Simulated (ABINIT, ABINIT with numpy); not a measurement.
Records of electronic-structure calculations.

```json
{"subject": "Zero-point renormalisation of the gap of LiF (Griceite) by perturbation theory", "lattice_ang": [[-2.014, 0.0, 2.014], [0.0, 2.014, 2.014], [-2.014, 2.014, 0.0]], "atoms": [["Li", 0.0, 0.0, 0.0], ["F", 0.5, 0.5, 0.5]], "method": "DFT LDA, scalar-relativistic, plane waves, PseudoDojo norm-conserving pseudopotentials", "program": "ABINIT 10.8.3 and ABINIT with numpy post-processing", "settings_of_one_run": "cutoff 42 Ha, 32×32×32 k-mesh, fixed occupations, 4×4×4 q-mesh, fine mesh 32×32×32, 15 bands, sternheimer 1, zcut 0.01 eV, froehlich correction on", "cost": "11 runs, 31 min in all on 4 MPI ranks of Intel Xeon at 2.80GHz (Skylake/Cascade Lake), shared host (the runs of this entry)", "notes": "The program’s warnings: nkpt*nsppol (897) is not a multiple of nproc spkpt (4)\n. The Fröhlich pole makes the plain sum converge as a + b/N at large N. The last two meshes, N = 16 and 24, extrapolate to a = -1255 meV, against -1243 meV with the analytic term on the densest mesh; coarser meshes do not yet follow the law. Thermal expansion and anharmonic terms are left out, and cutoffs and meshes are modest.", "results": {"kohn_sham_gap": "8.86 eV", "zero_point_shift_of_the_gap_4x4x4_wavevectors": "-1869 meV on the mass shell, -1240 meV linearised", "zero_point_shift_of_the_gap_8x8x8_wavevectors": "-1406 meV on the mass shell, -701 meV linearised", "zero_point_shift_of_the_gap_16x16x16_wavevectors": "-1251 meV on the mass shell, -463 meV linearised", "zero_point_shift_of_the_gap_24x24x24_wavevectors": "-1253 meV on the mass shell, -374 meV linearised", "zero_point_shift_of_the_gap_32x32x32_wavevectors": "-1243 meV on the mass shell, -336 meV linearised", "shift_at_300_k_densest_mesh": "-1454 meV"}}
```

[Launcher and loader lines and one remark on files are left out of these logs.]

[Logs are printed without paths, hosts, clocks, repeated set-up lines and the standing remarks that a program may print on its own settings, such as how far it seeks lower states.]

[Hosts, paths, dates, database ids (printed as entryN), source tags and the programs' standing remarks are cut or masked in the printed files.]
